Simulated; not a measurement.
## HfC (Fm-3m): energy less the reference against strain, fitted and tested on a withheld row

The database entry behind the starting cell differs from later determinations by our own check (about 0.2 % long), so it need not match the best structure at ambient conditions.

System: HfC (Fm-3m), 1 C and 1 Hf in the cell. From the study “HfC (Fm-3m): modes against uniaxial strain along [110]”.

Method: DFT PBEsol, scalar-relativistic, plane waves, PAW; PAW set soft_1. Settings shared by all rows: cutoff 420 eV, 16×16×16 k-mesh. Spin-orbit coupling is left out, which can matter for the heavy elements here. The PAW files were made for PBE; the program adapts parts of them to the functional of the run, but their partial waves stay those of PBE, an approximation that was not tested in this session. Only the zone centre was solved, so an instability at another wavevector cannot show here.

Stress is positive in compression; energies are extrapolated to zero smearing, and E0 is that at rest; the edges not held and the atoms are relaxed in each cell; all runs use 16×16×16 k points and Methfessel-Paxton smearing of 0.2 eV.

Results; the value marked ? is withheld:

| strain (%) | energy less the reference (meV/atom) |
| --- | --- |
| -4 | 28.23 |
| -3 | ? |
| -2 | 6.78 |
| -1 | 1.66 |
| 0 | 0.00 |
| 1 | 1.61 |
| 2 | 6.40 |
| 3 | 14.32 |
| 4 | 25.21 |

What energy less the reference should the row at strain = -3 % hold? Fit a suitable law to the other rows.

**Law.** Counted from rest, the energy starts with the square of the strain, and a cubic term holds the first anharmonic part. In symbols, E = c2 x² + c3 x³, x in %, with energy less the reference in meV/atom.

**Fit.** Least squares on 7 rows gives c2 = 1.6678 and c3 = -0.023754.

| strain (%) | computed | fit | computed − fit |
| --- | --- | --- | --- |
| -4 | 28.23 | 28.205 | 0.025 |
| -2 | 6.78 | 6.861 | -0.081 |
| -1 | 1.66 | 1.692 | -0.032 |
| 1 | 1.61 | 1.644 | -0.034 |
| 2 | 6.40 | 6.481 | -0.081 |
| 3 | 14.32 | 14.369 | -0.049 |
| 4 | 25.21 | 25.165 | 0.045 |

The cubic term is negative, so stretching costs less than compression of the same size.

**Prediction.** At strain = -3 % the law predicts 15.652 meV/atom. The computed value is 15.58 meV/atom, 0.072 below the prediction. The row lies between fitted rows, so this is an interpolation. The miss is 1.3 times the rms residual of the fit, 0.054.

Measured cost of this study's runs, whether or not they are used above (PBEsol, HfC, 2 atoms, k-mesh 16×16×16, cutoff 420 eV), all on 4 threads of Arm Neoverse V1, shared host:

| run | runs | wall time |
| --- | --- | --- |
| cell relaxation | 10 | 5.5 to 37 s each |
| DFPT phonons | 9 | 16 to 75 s each |

[Hosts, paths, dates, database ids (printed as entryN), source tags and the programs' standing remarks are cut or masked in the printed files.]
